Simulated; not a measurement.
# Charge state 0 of Mg_Si in Si3N4 (P6_3/m), part 3 of 3

How does the lattice of Si3N4 (P6_3/m) respond to Mg_Si at charge 0, and which states lie at the filling edge? The model is a cell of 126 host atoms with 1 Si taken out and 1 Mg put in.

Plane-wave PAW DFT, PBEsol; relaxation and single points of a defect supercell.

So far. Step 2 (Geometry, PBEsol): After 100 cycles the residual stands at 1.2, against 0.70 at cycle 51 and a least value of 0.37. The cap of 100 cycles in the input ended the loop.

**4. Single point on the relaxed structure**

Level of this step: plane-wave PAW DFT, PBEsol; single point of a neutral defect supercell on the structure relaxed with PBEsol; PAW set soft_1.

The relaxed structure is kept and the sampling changed to a 2×2×2 shifted mesh. This run also reports how far each state near the gap is spread.

The sampling is now a 2×2×2 shifted mesh.

q0.point/input.yaml reads:

```yaml
crystal:
  checkpoint: "../q0.relax_smeared.run"
  host: checkpoint
basis:
  ecutwfc: 420
  xc_grid: 2
hamiltonian:
  xc: pbesol
  pseudopotentials: { kind: paw, paw: { folder: soft_1 }, xc_functional: pbe }
kpoints:
  mp_grid: { grid: [2, 2, 2], shift: [0.5, 0.5, 0.5] }
scf:
  occupations: { method: fermi_dirac, width: 0.01 }
  max_iter: 100
output:
  forces: true
  eigenvalues: true
  charged_corrections:
    epsilon: [4.29, 4.29, 4.37]
    static_epsilon: [8.29, 8.29, 8.25]
    defect_position: [0.352834, 0.473222, 0.583333]
  eigenstates: { localisation: true }
  populations: true
  band_densities: [{ bands: [v1, v1] }, { bands: [c1, c1] }]
  write_density: true
  write_potential: true
  volumetric_format: npy
  elf: true
checkpoint:
  read: "../q0.relax_smeared.run"
  write: "../q0.point.run"
  compress: false
  write_wavefunctions: false
  write_every: 100000
```

Run with:

```
$ dft run input.yaml --threads 4 --pin off --max-ram 15073MiB --backend cpu --events-out ev --progress --plain --runs-dir out
```

Numbers of over 12 decimals in the logs are rounded to 6 here.

Log:

```text
[...]
crystal.checkpoint: the structure is that of <dir>, a `relax` run, at its step 7: its result, under pbesol at a charge of 0 e; 126 atoms read, 0 with a starting moment; crystal.structure_sha256 for this input is
[...]
Crystal: 126 atoms, lattice volume = 1318.628 Å³
Basis set: ecut = 420 eV, 25805 PW (Γ), exchange–correlation on 180×180×120 points (8 copies of the dense FFT grid, shifted against one another)
Bands: 417, of which v1, the nominal top of the filled ones, is band 291 counted from 1 (290 counted from 0)
Symmetry: 1 space group operations
[...]
k-points: 4 of 8 (time reversal used)
[...]
Stability of the state it starts from, as read at its close in the unpolarized treatment: not read negative (Ritz values of 1 − χ₀K, real part plus size of imaginary part, from 1.1 to 1.6, by its mixing steps under no symmetry)
[...]
iter 1 solved again at ethr=4.71e-5 eV; its pass at ethr=3.10e-3 eV (dr2=2.74e-1 eV) is discarded
[...]
SCF iter  16: F=-62249.841356 eV  HF=-62249.841356 eV  |F-HF|=8.15e-8  |Δ(HF+E_count)|=   5.22e-9  Δρ=2.12e-6  dr2=9.22e-8  ethr=1.72e-11  ⟨swp⟩=14.2  Hψ=10008  notcnv=0
SCF 1 converged in 16 iterations: F = -62249.841356 eV  dr2 = 9.22e-8
[...]
SCF converged after 16 iterations
Free energy (F): -62249.841356 eV
[...]
Internal energy: -62249.827717 eV  (E = F + TS)
E sigma→0 (E₀):  -62249.834537 eV
Entropy (-TS):   -0.013638 eV (-0.108 meV/atom)
Fermi energy:    7.992782 eV
[...]
--- Forces (eV/Å), atoms counted from 1 ---
  atom   1  Si     0.04801418    -0.06145046     0.00245919
  atom   2  Si     0.08673091    -0.04441028     0.07400871
  [... 41 atoms left out ...]
  atom  44  Mg    -0.04201532    -0.02174654     0.00053245
  [... 7 atoms left out ...]
  atom  52  Si    -0.02250471     0.08871390     0.01009037
  [... 3 atoms left out ...]
  atom  56  Si    -0.07820708     0.02323953    -0.00649376
  [... 5 atoms left out ...]
  atom  62  N      0.00529796    -0.01412155     0.00343947
  [... 4 atoms left out ...]
  atom  67  N     -0.04112493    -0.03991337     0.00765992
  [... 3 atoms left out ...]
  atom  71  N     -0.01982092     0.07377433    -0.01687006
  [... 11 atoms left out ...]
  atom  83  N      0.02858339     0.01947053     0.00115232
  [... 2 atoms left out ...]
  atom  86  Si     0.11046460    -0.04171713    -0.06729018
  [... 26 atoms left out ...]
  atom 113  N     -0.03852969     0.06714376     0.01683081
  [... 13 atoms left out ...]
  max |Σ_I F_I| component: 4.91e-5 eV/Å
--- Band table (eV) ---
[...]
[... further k-points left out ...]
--- Löwdin populations: 126 sites ---
  site symbol       q [e]
     0     Si      2.6422
     1     Si      2.6695
  [... 41 atoms left out ...]
    43     Mg      8.3942
  [... 7 atoms left out ...]
    51     Si      2.6611
  [... 3 atoms left out ...]
    55     Si      2.6626
  [... 5 atoms left out ...]
    61      N      6.0180
  [... 4 atoms left out ...]
    66      N      6.0413
  [... 3 atoms left out ...]
    70      N      6.0674
  [... 11 atoms left out ...]
    82      N      5.8901
  [... 2 atoms left out ...]
    85     Si      2.6694
  [... 26 atoms left out ...]
   112      N      6.0676
  [... 13 atoms left out ...]
  spilling = 0.013952 (of n_electrons = 582.000000)
--- Band densities, each state counted as filled ---
  window                                       electrons  max residual (eV)  cut levels
  bands: [v1, v1]                               2.000000             5.1e-9           0
  bands: [c1, c1]                               2.000000             3.1e-7           0
```

Wall time 5.6 min (4 threads of Arm Neoverse V1, shared host); peak memory 8.9 GiB.

Under PBEsol at a 2×2×2 shifted mesh the largest force component on this structure is 0.16 eV/Å, so it isn't at rest in these settings.

From eigenstates.tsv, first k-point; energies on the run's zero. The participation number counts the atoms that a state is spread over, of 126; bands count from 0.

```csv
spin,band,energy (eV),occupation,participation,largest share on,share
both,286,7.609,2.00,36.5,N113,0.07
both,287,7.669,2.00,44.5,N103,0.06
both,288,7.742,2.00,32.8,N71,0.11
both,289,7.789,2.00,43.3,N66,0.06
both,290,7.932,2.00,14.4,N62,0.23
both,291,7.988,1.23,20.3,N62,0.13
both,292,12.612,0.00,92.2,Si57,0.02
both,293,12.707,0.00,107.5,Si53,0.02
both,294,12.729,0.00,96.0,Si13,0.03
both,295,12.879,0.00,83.2,Si93,0.02
both,296,12.921,0.00,84.6,Si92,0.02
```

Valence electrons by atom (Löwdin), nearest atoms first, with the excess over far atoms of the same element, which can also hold differences between inequivalent host sites (the log counts sites from 0):

```csv
atom,distance from the centre (Å),electrons,excess
Mg44,0.06,8.394,-
N67,1.90,6.041,0.141
N71,1.95,6.067,0.167
N113,1.95,6.068,0.167
N62,1.95,6.018,0.117
Si2,2.91,2.670,0.027
Si86,2.92,2.669,0.027
Si56,3.05,2.663,0.020
```

Valence density in the ab plane at fractional z = 0.583, through the centre, with atoms of Si and Mg and N within 0.45 Å of it. It is the smooth field of the valence electrons, not physical close to the nuclei.

Ten steps, logarithmic in the rise over the least value, from '0' (0 e/Å³) to '9' (21 e/Å³), each cell a mean:
```
0000111100000000000012355542111100000
0000000000000000011112333211111100000
1111100001111000111112211011111011111
1111100123432100111122210000001234432
1111001356532000112345321000012456532
2221113555420000023565310000013555322
4432123443100000124553200000012332123
6542112210000000012221000000000101235
5431111100000000001000000000000012355
2211111000000000000000000000001112333
0111110011100011000000111100111111211
0000012343214774000023432100111122211
0000124554238983001255542100112345421
0001245553136631012455421000013566420
0001133321112332123343100000023554210
0000011001245543212211000000012321100
0000000012456542111100000000001100000
0000011123444321111000000000000000000
1000111112221111110001111111110000111
1001111122110000001234322111110013443
1000113443210000013565431111100245653
0000135564210000124554322222111355531
0000135553100000123332124443212343210
0000133321000000011101245653211221000
```
Columns run along a (13.2 Å), rows up along b (13.2 Å). Atoms in or near the plane, at fractional coordinates: Si at (0.02, 0.81), Mg at (0.36, 0.47), Si at (0.69, 0.14), Si at (0.19, 0.21), Si at (0.53, 0.88), Si at (0.86, 0.55), Si at (0.12, 0.65), Si at (0.45, 0.31), Si at (0.79, 0.98), N at (0.00, 0.67), N at (0.33, 0.32), N at (0.67, 0.00), N at (0.20, 0.45), N at (0.55, 0.12) and more.

ELF in the ab plane at fractional z = 0.583, through the centre, with atoms of Si and Mg and N within 0.45 Å of it. It is the smooth field of the valence electrons, not physical close to the nuclei.

Ten even steps from '0' (0.01) to '9' (0.88), each cell a mean:
```
0001122100000000000126985796331210000
0000000000000000012127986542222100121
2122210012332100122223421112210025775
2122201378875201222467642000001588997
2212115873685101236998983000026843896
5763138955873000379626851000148868963
9985259998630001589767410000147885348
3797235653100001467752000000013311476
6983321110000000011100000000000114895
6522221000110000000000000000012226997
1122110246641000000002333100122232431
0000025789931232000368886300221357752
0001377459722131004884587200125998984
0002686588212221127965884000259824872
0002588873135786348998741001489767620
0000243212797798324553100001367763100
0000000137953796321210000000011110000
0000012149988862222100110000000000000
2100222235643222210025653122210001233
4101212455310000002689985122210158887
3001248999841000147736983322102785478
1001588458730000268658843675215985786
0004897477300000268885369987437999752
0014788752000000134311574389523554200
```
Columns run along a (13.2 Å), rows up along b (13.2 Å). Atoms in or near the plane, at fractional coordinates: Si at (0.02, 0.81), Mg at (0.36, 0.47), Si at (0.69, 0.14), Si at (0.19, 0.21), Si at (0.53, 0.88), Si at (0.86, 0.55), Si at (0.12, 0.65), Si at (0.45, 0.31), Si at (0.79, 0.98), N at (0.00, 0.67), N at (0.33, 0.32), N at (0.67, 0.00), N at (0.20, 0.45), N at (0.55, 0.12) and more.

Electrostatic potential energy in the ab plane at fractional z = 0.583, through the centre, with atoms of Si and Mg and N within 0.45 Å of it. With pseudopotentials it is smooth inside the atoms' cores, unlike the true potential.

Ten even steps from '0' (-41 eV) to '9' (13 eV), each cell a mean:
```
9999999999999999999887621363463589999
9999999999999999987433678873346899999
8767899999999999863552689987889999999
3324899997678999742336899999999975686
5536899730179999865544799999998500352
3468998401599999997101699999987313652
4578766668999999996236999999999889876
0164332689999999998889999999999999862
2543644799999999999999999999999987741
8742358999999999999999999999997433577
9887899999999877899999999999873463589
9999999867985203899997678999852335899
9999984105840005899840159999876544699
9999961148841268999611489999998300599
9999987899988789876668999999997225899
9999999999962256332489999999999888999
9999999888610253553689999999999999999
9999986435656763346899999999999999999
9999843534899987789999999877889999999
9998623447999999999876785322689998668
9998755557999999987301543643799961038
9999984004999999985114632347999721379
9999972138999999998789875458865667999
9999987789999999999999851036333379999
```
Columns run along a (13.2 Å; values clipped at the 3rd and 97th percentile), rows up along b (13.2 Å). Atoms in or near the plane, at fractional coordinates: Si at (0.02, 0.81), Mg at (0.36, 0.47), Si at (0.69, 0.14), Si at (0.19, 0.21), Si at (0.53, 0.88), Si at (0.86, 0.55), Si at (0.12, 0.65), Si at (0.45, 0.31), Si at (0.79, 0.98), N at (0.00, 0.67), N at (0.33, 0.32), N at (0.67, 0.00), N at (0.20, 0.45), N at (0.55, 0.12) and more.

From the caveats of place-levels on the PBEsol run of this state at a 2×2×2 shifted mesh, each cut to its opening words:

- charge 0: its displacements don't fall off away from the defect: farther atoms stand 0.02 Å off the host's places

**5. Summary of results**

```yaml
charge: 0
total_moment: none, the run has no spin polarisation
energy_over_the_lowest_state_of_this_charge_uncorrected: 0.05 eV
energy_gained_in_the_first_finished_relaxation_of_this_state_as_set_up: 7.41 eV, from the randomly displaced start
largest_displacement_from_the_ideal_sites: 0.22 Å
neighbours_of_mg44: N 1.93, N 1.93, N 1.95, N 1.96, Si 2.92, Si 2.92 Å
move_of_mg44_off_its_site: 0.06 Å
states_at_the_filling_edge: filled in part
```

In words: At charge 0 the cell relaxes by 7.41 eV from its start (a figure that depends in part on that start) in its first finished relaxation; after the last one (PBEsol) atoms stand up to 0.22 Å from the ideal sites. place-levels (PBEsol) holds charge 0 at 2 μB (lowest) and 0 μB (0.05 eV over the lowest), and puts (+1/0) at -0.01 eV (with band filling) and (0/−1) at 0.16 eV above the valence top, with a gap of 4.19 eV. Another run of this charge, with another spin or start, lies 0.05 eV lower under PBEsol at a 2×2×2 shifted mesh, a margin that sampling or further relaxation can turn. The energy fell by 7.412 eV from the randomly displaced start; against the sites as typed, N62 ends farthest off, by 0.22 Å, once the mean shift is taken out. Under PBEsol at a 2×2×2 shifted mesh, some levels at the filling edge are filled in part, under a smearing of 0.01 eV. Fixed occupations did not converge here, and a width of 0.01 eV did. Limits: the images are only 8.7 Å apart; PBEsol makes the gap too small and tends to spread out bound carriers; force components of up to 0.16 eV/Å remain in a run at the final settings.

[Logs are printed without paths, hosts, clocks, repeated set-up lines and the standing remarks that a program may print on its own settings, such as how far it seeks lower states.]

[Hosts, paths, dates, database ids (printed as entryN), source tags and the programs' standing remarks are cut or masked in the printed files.]

[A defect's name tells the site on which it was built; relaxed atoms can leave that site.]

[For some hosts the program warned that the k-mesh of the response run may be too coarse for force constants and the static dielectric constant; such warnings are not shown here.]
